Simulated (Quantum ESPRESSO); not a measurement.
## AlP: pressure against volume, fitted and tested on a withheld row

The database entry behind the starting cell differs from later determinations by our own check (0.1 to 0.3 % short, probably kX units), so it need not match the best structure at ambient conditions.

System: AlP, 1 Al and 1 P in the cell, space group F-43m. From the study “AlP (F-43m): a volume series of phonon spectra”.

Method: DFT PBE, scalar-relativistic, plane waves, GBRV ultrasoft pseudopotentials (Quantum ESPRESSO 7.5). Settings shared by all rows: cutoff 40 Ry, 8×8×8 k-mesh, fixed occupations, SCF threshold 1.00e-12 Ry. The supercell is 9.7 Å across at its narrowest and was not tested against a larger one: only its own wavevectors are exact, and acoustic branches between them, with the entropy at low temperature, can be off.

Each row is one run; the cell is scaled evenly and the fractional positions agree within 0.0002.

The table, with one value held back (times on 8 MPI ranks of Arm Neoverse V2, shared host):

| volume (Å³/atom) | pressure (GPa) | time |
| --- | --- | --- |
| 20.233 | 2.681 | 1.8 s |
| 20.546 | 1.291 | 1.9 s |
| 20.858 | 0.004 | 1.9 s |
| 21.171 | -1.187 | 1.9 s |
| 21.484 | ? | 2 s |
| 21.901 | -3.631 | 1.8 s |

**Question.** What pressure should the row at volume = 21.484 Å³/atom hold? Fit a suitable law to the other rows.

**Law.** The bulk modulus is B = −dP/d ln V, and it changes with volume, so the pressure is fitted as a parabola in u = ln(V/21.171). In symbols, P = c0 + c1 u + c2 u², with pressure in GPa.

**Fit.** Least squares on 5 rows gives c0 = -1.18936, c1 = -77.736 and c2 = 168.862.

```
volume (Å³/atom)          u  computed      fit  computed − fit
          20.233  -0.045317     2.681   2.6802          0.0008
          20.546  -0.029966     1.291   1.2917         -0.0007
          20.858  -0.014895     0.004   0.0060         -0.0020
          21.171          0    -1.187  -1.1894          0.0024
          21.901     0.0339    -3.631  -3.6306         -0.0004
```

At V = 21.171, where u = 0, the slope gives B = −dP/d ln V = 77.7 GPa. The fit crosses zero pressure at u = -0.0148, V = 20.86 Å³/atom.

**Prediction.** At volume = 21.484 Å³/atom, u = 0.014676, so the law predicts -2.2939 GPa. The computed value is -2.289 GPa, 0.0049 above the prediction (0.2 % of it). The row lies between fitted rows, so this is an interpolation. The miss is 3.3 times the rms residual of the fit, 0.0015.

[Logs are printed without paths, hosts, clocks, repeated set-up lines and the standing remarks that a program may print on its own settings, such as how far it seeks lower states.]

[Hosts, paths, dates, database ids (printed as entryN), source tags and the programs' standing remarks are cut or masked in the printed files.]

[A step with changed settings may run another functional than the one named; its input shows which.]
